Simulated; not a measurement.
**The self-interstitial Ta_i (4-fold void) in LiTaO3 (R3c) at charge +1**

One charge state (+1) of a self-interstitial in LiTaO3 (R3c), run in a cell of 80 host atoms with 1 Ta put in.

Program: an electronic-structure code. Level of theory: plane-wave PAW DFT, PBEsol; relaxation and single points of a defect supercell at fixed charge in a uniform background. Results are calculated unless marked as measured.

**1. The structure**

The cell holds 81 atoms: 16 Li, 17 Ta and 48 O. Cell: a = 10.934 Å, b = 10.934 Å, c = 10.934 Å, α = 56.1°, β = 56.1°, γ = 56.1°. It derives from LiTaO3 (space group R3c). Nearest the centre at fractional (0.372, 0.286, 0.319): Ta81 at 0.00 Å, Li2 at 1.86 Å, O10 at 1.87 Å, O5 at 1.87 Å, O48 at 1.89 Å, Ta4 at 2.14 Å, O9 at 2.39 Å, O27 at 2.45 Å. The cell carries charge +1.

Known beforehand: the electronic dielectric constant, (5.06, 5.06, 5.17), and the static one, (42.66, 42.66, 37.55), from a response run on this crystal (DFPT, PBEsol) at that run's own cell.

The cell's shortest repeat is 10.3 Å.

The run is spin-polarised, with the moment locked to 2 μB.

**2. Relaxing the atoms, PBEsol**

Each atom starts 0.05 Å or so off its site in a random direction. Forces are taken at one point at (¼, ¼, ¼). The cell holds 1 electron fewer than the neutral one, with a uniform background that keeps it neutral on the whole. The moment is locked at 2 μB to get this spin state; other moments, where tried, are runs of their own.

qp1_M2.relax/input.yaml reads:

```yaml
crystal:
  lattice:
    - [5.13920616, 2.96712202, 9.18299694]
    - [-5.13920616, 2.96712202, 9.18299694]
    - [0.0, -5.93424415, 9.18299691]
  atoms:
    - { symbol: Li, position: [0.14120164, 0.14120164, 0.14120164] }
    - { symbol: Li, position: [0.39120164, 0.39120164, 0.39120164] }
    - { symbol: Ta, position: [0.49959563, 0.49959563, 0.49959563] }
    - { symbol: Ta, position: [0.24959563, 0.24959563, 0.24959563] }
    - { symbol: O, position: [0.43227095, 0.30853345, 0.11249782] }
    - { symbol: O, position: [0.18227095, 0.36249782, 0.05853345] }
    - { symbol: O, position: [0.36249782, 0.05853345, 0.18227095] }
    - { symbol: O, position: [0.05853345, 0.18227095, 0.36249782] }
    - { symbol: O, position: [0.11249782, 0.43227095, 0.30853345] }
    - { symbol: O, position: [0.30853345, 0.11249782, 0.43227095] }
    - { symbol: Li, position: [0.14120164, 0.14120164, 0.64120164] }
    - { symbol: Li, position: [0.39120164, 0.39120164, 0.89120164] }
    - { symbol: Ta, position: [0.49959563, 0.49959563, 0.99959563] }
    - { symbol: Ta, position: [0.24959563, 0.24959563, 0.74959563] }
    - { symbol: O, position: [0.43227095, 0.30853345, 0.61249782] }
    - { symbol: O, position: [0.18227095, 0.36249782, 0.55853345] }
    - { symbol: O, position: [0.36249782, 0.05853345, 0.68227095] }
    - { symbol: O, position: [0.05853345, 0.18227095, 0.86249782] }
    - { symbol: O, position: [0.11249782, 0.43227095, 0.80853345] }
    - { symbol: O, position: [0.30853345, 0.11249782, 0.93227095] }
    - { symbol: Li, position: [0.14120164, 0.64120164, 0.14120164] }
    - { symbol: Li, position: [0.39120164, 0.89120164, 0.39120164] }
    - { symbol: Ta, position: [0.49959563, 0.99959563, 0.49959563] }
    - { symbol: Ta, position: [0.24959563, 0.74959563, 0.24959563] }
    - { symbol: O, position: [0.43227095, 0.80853345, 0.11249782] }
    - { symbol: O, position: [0.18227095, 0.86249782, 0.05853345] }
    - { symbol: O, position: [0.36249782, 0.55853345, 0.18227095] }
    - { symbol: O, position: [0.05853345, 0.68227095, 0.36249782] }
    - { symbol: O, position: [0.11249782, 0.93227095, 0.30853345] }
    - { symbol: O, position: [0.30853345, 0.61249782, 0.43227095] }
    - { symbol: Li, position: [0.14120164, 0.64120164, 0.64120164] }
    - { symbol: Li, position: [0.39120164, 0.89120164, 0.89120164] }
    - { symbol: Ta, position: [0.49959563, 0.99959563, 0.99959563] }
    - { symbol: Ta, position: [0.24959563, 0.74959563, 0.74959563] }
    - { symbol: O, position: [0.43227095, 0.80853345, 0.61249782] }
    - { symbol: O, position: [0.18227095, 0.86249782, 0.55853345] }
    - { symbol: O, position: [0.36249782, 0.55853345, 0.68227095] }
    - { symbol: O, position: [0.05853345, 0.68227095, 0.86249782] }
    - { symbol: O, position: [0.11249782, 0.93227095, 0.80853345] }
    - { symbol: O, position: [0.30853345, 0.61249782, 0.93227095] }
    - { symbol: Li, position: [0.64120164, 0.14120164, 0.14120164] }
    - { symbol: Li, position: [0.89120164, 0.39120164, 0.39120164] }
    - { symbol: Ta, position: [0.99959563, 0.49959563, 0.49959563] }
    - { symbol: Ta, position: [0.74959563, 0.24959563, 0.24959563] }
    - { symbol: O, position: [0.93227095, 0.30853345, 0.11249782] }
    - { symbol: O, position: [0.68227095, 0.36249782, 0.05853345] }
    - { symbol: O, position: [0.86249782, 0.05853345, 0.18227095] }
    - { symbol: O, position: [0.55853345, 0.18227095, 0.36249782] }
    - { symbol: O, position: [0.61249782, 0.43227095, 0.30853345] }
    - { symbol: O, position: [0.80853345, 0.11249782, 0.43227095] }
    - { symbol: Li, position: [0.64120164, 0.14120164, 0.64120164] }
    - { symbol: Li, position: [0.89120164, 0.39120164, 0.89120164] }
    - { symbol: Ta, position: [0.99959563, 0.49959563, 0.99959563] }
    - { symbol: Ta, position: [0.74959563, 0.24959563, 0.74959563] }
    - { symbol: O, position: [0.93227095, 0.30853345, 0.61249782] }
    - { symbol: O, position: [0.68227095, 0.36249782, 0.55853345] }
    - { symbol: O, position: [0.86249782, 0.05853345, 0.68227095] }
    - { symbol: O, position: [0.55853345, 0.18227095, 0.86249782] }
    - { symbol: O, position: [0.61249782, 0.43227095, 0.80853345] }
    - { symbol: O, position: [0.80853345, 0.11249782, 0.93227095] }
    - { symbol: Li, position: [0.64120164, 0.64120164, 0.14120164] }
    - { symbol: Li, position: [0.89120164, 0.89120164, 0.39120164] }
    - { symbol: Ta, position: [0.99959563, 0.99959563, 0.49959563] }
    - { symbol: Ta, position: [0.74959563, 0.74959563, 0.24959563] }
    - { symbol: O, position: [0.93227095, 0.80853345, 0.11249782] }
    - { symbol: O, position: [0.68227095, 0.86249782, 0.05853345] }
    - { symbol: O, position: [0.86249782, 0.55853345, 0.18227095] }
    - { symbol: O, position: [0.55853345, 0.68227095, 0.36249782] }
    - { symbol: O, position: [0.61249782, 0.93227095, 0.30853345] }
    - { symbol: O, position: [0.80853345, 0.61249782, 0.43227095] }
    - { symbol: Li, position: [0.64120164, 0.64120164, 0.64120164] }
    - { symbol: Li, position: [0.89120164, 0.89120164, 0.89120164] }
    - { symbol: Ta, position: [0.99959563, 0.99959563, 0.99959563] }
    - { symbol: Ta, position: [0.74959563, 0.74959563, 0.74959563] }
    - { symbol: O, position: [0.93227095, 0.80853345, 0.61249782] }
    - { symbol: O, position: [0.68227095, 0.86249782, 0.55853345] }
    - { symbol: O, position: [0.86249782, 0.55853345, 0.68227095] }
    - { symbol: O, position: [0.55853345, 0.68227095, 0.86249782] }
    - { symbol: O, position: [0.61249782, 0.93227095, 0.80853345] }
    - { symbol: O, position: [0.80853345, 0.61249782, 0.93227095] }
    - { symbol: Ta, position: [0.37181, 0.285581, 0.319469] }
  host:
    repeats: [2, 2, 2]
    atoms:
      - { symbol: Li, position: [0.28240328, 0.28240328, 0.28240328] }
      - { symbol: Li, position: [0.78240328, 0.78240328, 0.78240328] }
      # ... 8 more atoms of the perfect host
total_charge: 1
basis:
  ecutwfc: 420
  xc_grid: 2
hamiltonian:
  xc: pbesol
kpoints:
  mp_grid: { grid: [1, 1, 1], shift: [0.25, 0.25, 0.25] }
magnetization:
  spin_polarized: true
  initial_magnetization: 2
  spin_locking: { lock_magnetization: hard }
scf:
  occupations: { method: fixed }
  max_iter: 100
output:
  forces: true
  charged_corrections:
    epsilon: [5.06, 5.06, 5.17]
    static_epsilon: [42.66, 42.66, 37.55]
    defect_position: [0.37181, 0.285581, 0.319469]
relax:
  f_tol: 0.02
  max_steps: 80
  random_displacement: { amplitude: 0.05, seed: 8711 }
checkpoint:
  write: "../qp1_M2.relax.run"
  compress: false
  write_wavefunctions: true
  write_every: 100000
```

On the command line:

```console
dft run input.yaml --threads 4 --pin off --max-ram 14131MiB --backend cpu --events-out ev --progress --plain --runs-dir out
```

Numbers of over 12 decimals in the logs are rounded to 6 here.

The log of the run:

```text
[... repeated set-up lines and file paths are left out, and long positions are rounded to six places ...]
Engine: dft, aarch64-unknown-linux-gnu
Pseudopotentials: kind: paw
Pseudopotential: Li, paw, valence charge 3, recommended cutoff 420 eV (normal), Li.paw
Pseudopotential: Ta, paw, valence charge 13, recommended cutoff 420 eV (normal), Ta.paw
Pseudopotential: O, paw, valence charge 6, recommended cutoff 420 eV (normal), O.paw
Functional definition: PBEsol
  exchange = pbesol_x
  correlation = pbesol_c
Crystal: 81 atoms, lattice volume = 840.170 Å³
Basis set: ecut = 420 eV, 16399 PW (Γ), exchange–correlation on 150×150×150 points (8 copies of the dense FFT grid, shifted against one another)
Bands: 360, of which v1, the nominal top of the filled ones, is band 278 counted from 1 (277 counted from 0)
Symmetry: 1 space group operations
k-points: 1
Non-local potential: Li, projectors of the file, l = 0: 3, l = 1: 2, l = 2: 1
Non-local potential: Ta, projectors of the file, l = 0: 3, l = 1: 2, l = 2: 2, l = 3: 1
Non-local potential: O, projectors of the file, l = 0: 2, l = 1: 2, l = 2: 1
PAW form: soft (Blöchl's): semilocal exchange-correlation on the pseudo side does not see the compensation charge
PAW frozen core: Ta, regenerated for the run's functional, and the local potential with it (the file was generated under x = pbe(κ = 0.804, μ = 0.219515), c = pbe(β = 0.066725))
PAW frozen core: O, regenerated for the run's functional, and the local potential with it (the file was generated under x = pbe(κ = 0.804, μ = 0.219515), c = pbe(β = 0.066725))
PAW one-centre angular grid: Li, 110 points (default); XC on 64 Gauss nodes
PAW one-centre angular grid: Ta, 590 points (default); XC on 64 Gauss nodes
PAW one-centre angular grid: O, 110 points (default); XC on 64 Gauss nodes
Initial density: superposition of atomic densities (chi_scale 0.1, normalization cell, long waves kept (reshape's long-wave potential 0.42 eV rms))
Starting moments: Σ|m| = 2 μB on 81 of 81 sites
Initial wavefunctions: pseudopotential atomic-orbital guess
Functional: x = pbesol(κ = 0.804, μ = 0.123457), c = pbesol(β = 0.046)
SCF iter   1: F=—  HF=-196992.189173 eV  |F-HF|=—  |Δ(HF+E_count)|=         —  Δρ=4.20e-2 (↑3.92e-2 ↓4.20e-2)  dr2=1.27e2  dr2_m=4.40e-1  M=2.000 μB ∫|m|=2.069 μB  β_m=0.30  ethr=3.10e-3  ⟨swp⟩=4.0  Hψ=2180  notcnv=0  defer=158
preconditioner: auto → Resta (q_TF=auto, 2.547 Å⁻¹)  ε∞=5.1  [insulator: Δε(μ)=0.087 eV  Ē_g=12.505 eV  n_scr=234 (ndim 8)  ℏωp=25.2 eV  f_vac=0.000  ε∞_Penn≈5.1]
spin=Collinear: Resta preconditioning applied to the charge; magnetization (m = ρ↑ − ρ↓) channel mixes plain (no charge-response kernel on spin).
SCF iter   2: F=—  HF=-196979.332819 eV  |F-HF|=—  |Δ(HF+E_count)|=    1.29e1  Δρ=2.49e-2 (↑2.40e-2 ↓2.49e-2)  dr2=1.94e1  dr2_m=3.44e-1  M=2.000 μB ∫|m|=2.154 μB  β_m=0.38  ethr=3.10e-3  ⟨swp⟩=3.0  Hψ=1309  notcnv=0  defer=158
SCF iter   3: F=—  HF=-196976.433321 eV  |F-HF|=—  |Δ(HF+E_count)|=    2.90e0  Δρ=1.44e-2 (↑1.44e-2 ↓1.40e-2)  dr2=5.65e0  dr2_m=9.46e-2  M=2.000 μB ∫|m|=2.093 μB  β_m=0.47  ethr=3.10e-3  ⟨swp⟩=2.0  Hψ=1047  notcnv=0  defer=156
SCF iter   4: F=—  HF=-196975.584747 eV  |F-HF|=—  |Δ(HF+E_count)|=   8.49e-1  Δρ=4.76e-3 (↑4.73e-3 ↓4.76e-3)  dr2=7.47e-1  dr2_m=4.73e-3  M=2.000 μB ∫|m|=2.054 μB  β_m=0.54  ethr=1.02e-3  ⟨swp⟩=2.0  Hψ=753  notcnv=0  defer=159
SCF iter   5: F=—  HF=-196975.567339 eV  |F-HF|=—  |Δ(HF+E_count)|=   1.74e-2  Δρ=1.79e-3 (↑1.79e-3 ↓1.65e-3)  dr2=8.57e-2  dr2_m=3.72e-3  M=2.000 μB ∫|m|=2.059 μB  β_m=0.74  ethr=1.34e-4  ⟨swp⟩=3.0  Hψ=1090  notcnv=0  defer=160
SCF iter   6: F=—  HF=-196975.594319 eV  |F-HF|=—  |Δ(HF+E_count)|=   2.70e-2  Δρ=6.65e-4 (↑6.65e-4 ↓6.64e-4)  dr2=1.89e-2  dr2_m=7.67e-5  M=2.000 μB ∫|m|=2.059 μB  β_m=0.73  ethr=1.54e-5  ⟨swp⟩=3.0  Hψ=1014  notcnv=0  defer=160
SCF iter   7: F=—  HF=-196975.596909 eV  |F-HF|=—  |Δ(HF+E_count)|=   2.59e-3  Δρ=2.69e-4 (↑2.60e-4 ↓2.69e-4)  dr2=2.31e-3  dr2_m=1.70e-5  M=2.000 μB ∫|m|=2.060 μB  β_m=0.77  ethr=3.40e-6  ⟨swp⟩=2.0  Hψ=959  notcnv=0  defer=160
SCF iter   8: F=—  HF=-196975.597692 eV  |F-HF|=—  |Δ(HF+E_count)|=   7.83e-4  Δρ=1.52e-4 (↑1.52e-4 ↓1.50e-4)  dr2=7.59e-4  dr2_m=2.22e-6  M=2.000 μB ∫|m|=2.060 μB  β_m=0.74  ethr=4.15e-7  ⟨swp⟩=2.0  Hψ=1098  notcnv=0  defer=155
SCF iter   9: F=—  HF=-196975.597787 eV  |F-HF|=—  |Δ(HF+E_count)|=   9.50e-5  Δρ=4.01e-5 (↑4.01e-5 ↓3.94e-5)  dr2=6.46e-5  dr2_m=2.55e-7  M=2.000 μB ∫|m|=2.060 μB  β_m=0.76  ethr=1.37e-7  ⟨swp⟩=2.0  Hψ=907  notcnv=0  defer=155
SCF iter  10: F=-196975.597820 eV  HF=-196975.597818 eV  |F-HF|=2.13e-6  |Δ(HF+E_count)|=   3.06e-5  Δρ=1.45e-5 (↑1.45e-5 ↓1.44e-5)  dr2=7.27e-6  dr2_m=6.32e-8  M=2.000 μB ∫|m|=2.060 μB  ethr=1.80e-9  ⟨swp⟩=2.0  Hψ=2233  notcnv=0
SCF 1 converged in 10 iterations: F = -196975.597820 eV  dr2 = 7.27e-6
  greatest PAW one-centre occupation: 1.000 electrons in one spin orbital (limit 2), on the Li atom at site 1 (counted from 0), in its partial waves of l = 0
relax step   1: F+E_penalty+E_count = -196975.59782000 eV  Δ(F+E_penalty+E_count) = +0.000e0 eV  max|allowed force component| = 1.774e1 eV/Å  Δτ_max = 0.0000 Å  (10 SCF iters, dr2 threshold 1.00e-5 eV, accepted)
[... the SCF cycles and remarks between the steps are left out from here to the last step ...]
relax step   2: F+E_penalty+E_count = -196981.63338396 eV  Δ(F+E_penalty+E_count) = -6.036e0 eV  max|allowed force component| = 6.045e0 eV/Å  Δτ_max = 0.1968 Å  (8 SCF iters, dr2 threshold 1.00e-4 eV, accepted)
relax step   3: F+E_penalty+E_count = -196983.82640148 eV  Δ(F+E_penalty+E_count) = -2.193e0 eV  max|allowed force component| = 3.561e0 eV/Å  Δτ_max = 0.2000 Å  (7 SCF iters, dr2 threshold 1.00e-4 eV, accepted)
relax step   4: F+E_penalty+E_count = -196984.69766410 eV  Δ(F+E_penalty+E_count) = -8.713e-1 eV  max|allowed force component| = 6.404e-1 eV/Å  Δτ_max = 0.1973 Å  (7 SCF iters, dr2 threshold 1.00e-4 eV, accepted)
relax step   5: F+E_penalty+E_count = -196984.83136454 eV  Δ(F+E_penalty+E_count) = -1.337e-1 eV  max|allowed force component| = 2.476e-1 eV/Å  Δτ_max = 0.0820 Å  (6 SCF iters, dr2 threshold 2.56e-5 eV, accepted)
relax step   6: F+E_penalty+E_count = -196984.87665174 eV  Δ(F+E_penalty+E_count) = -4.529e-2 eV  max|allowed force component| = 1.528e-1 eV/Å  Δτ_max = 0.0840 Å  (8 SCF iters, dr2 threshold 3.83e-6 eV, accepted)
relax step   7: F+E_penalty+E_count = -196984.88092030 eV  Δ(F+E_penalty+E_count) = -4.269e-3 eV  max|allowed force component| = 2.563e-1 eV/Å  Δτ_max = 0.0624 Å  (7 SCF iters, dr2 threshold 3.49e-6 eV, accepted)
relax step   8: F+E_penalty+E_count = -196984.89187969 eV  Δ(F+E_penalty+E_count) = -1.096e-2 eV  max|allowed force component| = 5.516e-2 eV/Å  Δτ_max = 0.0531 Å  (5 SCF iters, dr2 threshold 2.50e-5 eV, accepted)
relax step   9: F+E_penalty+E_count = -196984.89274897 eV  Δ(F+E_penalty+E_count) = -8.693e-4 eV  max|allowed force component| = 4.285e-2 eV/Å  Δτ_max = 0.0109 Å  (7 SCF iters, accepted)
relax step  10: F+E_penalty+E_count = -196984.89290116 eV  Δ(F+E_penalty+E_count) = -1.522e-4 eV  max|allowed force component| = 5.990e-2 eV/Å  Δτ_max = 0.0031 Å  (7 SCF iters, accepted)
relax step  11: F+E_penalty+E_count = -196984.89301665 eV  Δ(F+E_penalty+E_count) = -1.155e-4 eV  max|allowed force component| = 1.751e-2 eV/Å  Δτ_max = 0.0044 Å  (5 SCF iters, dr2 threshold 2.16e-6 eV, accepted)
iter 1 solved again at ethr=7.79e-11 eV; its pass at ethr=3.10e-3 eV (dr2=4.33e-7 eV) is discarded
SCF iter   1: F=—  HF=-196984.893017 eV  |F-HF|=—  |Δ(HF+E_count)|=         —  Δρ=3.11e-6 (↑3.11e-6 ↓2.95e-6)  dr2=4.33e-7  dr2_m=4.04e-9  M=2.000 μB ∫|m|=2.088 μB  β_m=0.30  ethr=7.79e-11  ⟨swp⟩=1.0  Hψ=1648  notcnv=0  defer=151
SCF iter   2: F=—  HF=-196984.893017 eV  |F-HF|=—  |Δ(HF+E_count)|=   5.12e-9  Δρ=2.19e-6 (↑2.18e-6 ↓2.19e-6)  dr2=2.31e-7  dr2_m=1.21e-9  M=2.000 μB ∫|m|=2.088 μB  β_m=0.64  ethr=7.79e-11  ⟨swp⟩=2.0  Hψ=573  notcnv=0  defer=151
iter 3 did not close the SCF: its close was put off for a magnetic moment that had not settled (scf_convergence_deferred on its scf_iter line)
SCF iter   3: F=-196984.893017 eV  HF=-196984.893017 eV  |F-HF|=4.44e-8  |Δ(HF+E_count)|=   4.12e-8  Δρ=1.29e-6 (↑1.29e-6 ↓9.84e-7)  dr2=8.72e-8  dr2_m=1.01e-9  M=2.000 μB ∫|m|=2.088 μB  β_m=0.63  ethr=1.80e-11  ⟨swp⟩=2.0  Hψ=2339  notcnv=0
SCF iter   4: F=-196984.893017 eV  HF=-196984.893017 eV  |F-HF|=9.02e-10  |Δ(HF+E_count)|=   1.11e-9  Δρ=2.91e-7 (↑2.91e-7 ↓2.45e-7)  dr2=3.50e-9  dr2_m=5.12e-11  M=2.000 μB ∫|m|=2.088 μB  ethr=1.57e-11  ⟨swp⟩=2.0  Hψ=1821  notcnv=0
SCF 12 converged in 4 iterations: F = -196984.893017 eV  dr2 = 3.50e-9
relax step  12: F+E_penalty+E_count = -196984.89301678 eV  Δ(F+E_penalty+E_count) = -1.317e-7 eV  max|allowed force component| = 1.712e-2 eV/Å  Δτ_max = 0.0000 Å  (4 SCF iters, accepted)
NSCF: frozen V_eff on 1 k-points
the band table was solved once a step of the walk had ended and its energy, with any forces and stress, was formed, with the checks that follow a solve (3069 applications of the Hamiltonian). They found nothing against the state; [...]
SCF converged after 4 iterations
Magnetization: 2.0000 μB (279.0000 up, 277.0000 down)
Absolute magnetization: 2.0957 μB (∫|ρ↑−ρ↓|, with the PAW one-centre terms)
Spin contamination: 0.0051 ħ² per cell (⟨S²⟩ above its minimum at these occupations)
Per-site moments (μB) at R_I (Å): [(1.118125459273531e-5, 0.815437), (0.000222135, 0.792098), (0.00171907, 0.779292), [... 78 left out ...]
Free energy (F): -196984.893017 eV
Harris-Foulkes:  -196984.893017 eV  (|F-HF|=9.02e-10)
Internal energy: -196984.893017 eV  (E = F + TS)
E sigma→0 (E₀):  -196984.893017 eV
Fermi energy:    11.624187 (↑ 11.624187, ↓ 10.815005) eV
--- Per-component energies (eV) ---
  E_band       = -4675.055035
  E_kinetic    = 14950.366459
  E_local      = -32202.760663  (includes V_loc(G=0)·N_el)
  E_nonlocal   = 2080.603434
  E_hartree    = 11264.692656
  E_xc         = -7347.870202
  E_vxc        = -8162.316506  (∫ρ·V_xc dr)
  E_paw        = -148269.982828  (= ΣΔE_a)
  E_vpaw       = -3870.453509  (= ΣTr[D̂ρ^β])
  E_aug_tail   = 0.121180  (compensation charges beyond the density's cutoff)
  E_ewald      = -37465.388862
  E_core_change = 5.325810  (= ΣΔE_core)
  E_smearing   = -0.000000  (= −TS)
  E_closure    = -0.000000  (closes the sum)
  E_deformation_potential = 18.749572  (in the stress; not in F)
  Σ components = -196984.893017   (vs F -196984.893017, Δ=0.00e0)
--- Forces (eV/Å), atoms counted from 1 ---
  atom   1  Li    -0.00036913     0.00052589     0.00158399
  atom   2  Li    -0.00003315     0.00063111    -0.00425862
  [... 1 atom left out ...]
  atom   4  Ta    -0.00109200     0.00025210     0.00564952
  atom   5  O     -0.00013735     0.00022258     0.00168344
  [... 3 atoms left out ...]
  atom   9  O      0.00077036    -0.00305340     0.00372907
  atom  10  O      0.00325128    -0.00142489     0.00232580
  [... 5 atoms left out ...]
  atom  16  O      0.00249790    -0.00880655     0.00845625
  [... 10 atoms left out ...]
  atom  27  O     -0.00553648     0.00280962     0.00514764
  [... 13 atoms left out ...]
  atom  41  Li    -0.00022683     0.00019996    -0.00119194
  [... 6 atoms left out ...]
  atom  48  O      0.00659738     0.00214939     0.00472428
  [... 32 atoms left out ...]
  atom  81  Ta    -0.00571916     0.00676243    -0.01712107
  max |Σ_I F_I| component: 1.39e-5 eV/Å
--- Charged-cell corrections in eV (Makov–Payne, q = +1.000 e, ε = [42.660, 42.660, 37.550]) ---
  F (periodic)     = -196984.893017  (uncorrected; the corrections below are reported, never added to it)
  E_corr1          = +0.053693  (monopole, q²α_M/2ε̄L, of the cell on which ε is isotropic)
  F Makov-Payne    = -196984.839324  (F + E_corr1; no measured alignment; for a localised charge, not one spread in a band: unchecked)
  no potential alignment in this run, which stands beside a crystal: run the host's input off dft write-host-input, and read the two finished runs by dft place-levels (neither reads a slab, a wire or a sheet, whose cell leaves a vacuum)
--- Band table (eV) ---
  k-point 0 ↑: bands = ["-58.6734", "-58.6730", "-58.6722", "-58.6713", [... 352 left out ...] "18.3403", "18.3969", "18.4872", "18.5116"]
  k-point 0 ↓: bands = ["-58.6685", "-58.6651", "-58.6638", "-58.6633", [... 352 left out ...] "18.3815", "18.4268", "18.5154", "18.5562"]
--- Relaxed structure (12 steps of the walk, 12 accepted, 0 SCFs on fresh bases) ---
  F+E_penalty+E_count = -196984.89301678 eV   max|allowed force component| = 1.712e-2 eV/Å
  atoms:
    - { symbol: Li, position: [0.131602, 0.130134, 0.130459] }
    - { symbol: Li, position: [0.415101, 0.413629, 0.413860] }
    [... 1 atom left out ...]
    - { symbol: Ta, position: [0.236245, 0.234771, 0.235069] }
    - { symbol: O, position: [0.439168, 0.297789, 0.109037] }
    [... 3 atoms left out ...]
    - { symbol: O, position: [0.110234, 0.437718, 0.298027] }
    - { symbol: O, position: [0.299173, 0.108745, 0.438039] }
    [... 5 atoms left out ...]
    - { symbol: O, position: [0.201015, 0.357744, 0.545933] }
    [... 10 atoms left out ...]
    - { symbol: O, position: [0.359217, 0.545610, 0.199874] }
    [... 13 atoms left out ...]
    - { symbol: Li, position: [0.652553, 0.135724, 0.134402] }
    [... 6 atoms left out ...]
    - { symbol: O, position: [0.547117, 0.199597, 0.358019] }
    [... 32 atoms left out ...]
    - { symbol: Ta, position: [0.328040, 0.326494, 0.326904] }
```

The job ended after 5.1 min (4 threads of Arm Neoverse V2, shared host; peak memory 3.5 GiB; 20 min of CPU time).

(Part 1 of 2 ends here.)

[Logs are printed without paths, hosts, clocks, repeated set-up lines and the standing remarks that a program may print on its own settings, such as how far it seeks lower states.]

[Hosts, paths, dates, database ids (printed as entryN), source tags and the programs' standing remarks are cut or masked in the printed files.]

[A defect's name tells the site on which it was built; relaxed atoms can leave that site.]

[For some hosts the program warned that the k-mesh of the response run may be too coarse for force constants and the static dielectric constant; such warnings are not shown here.]
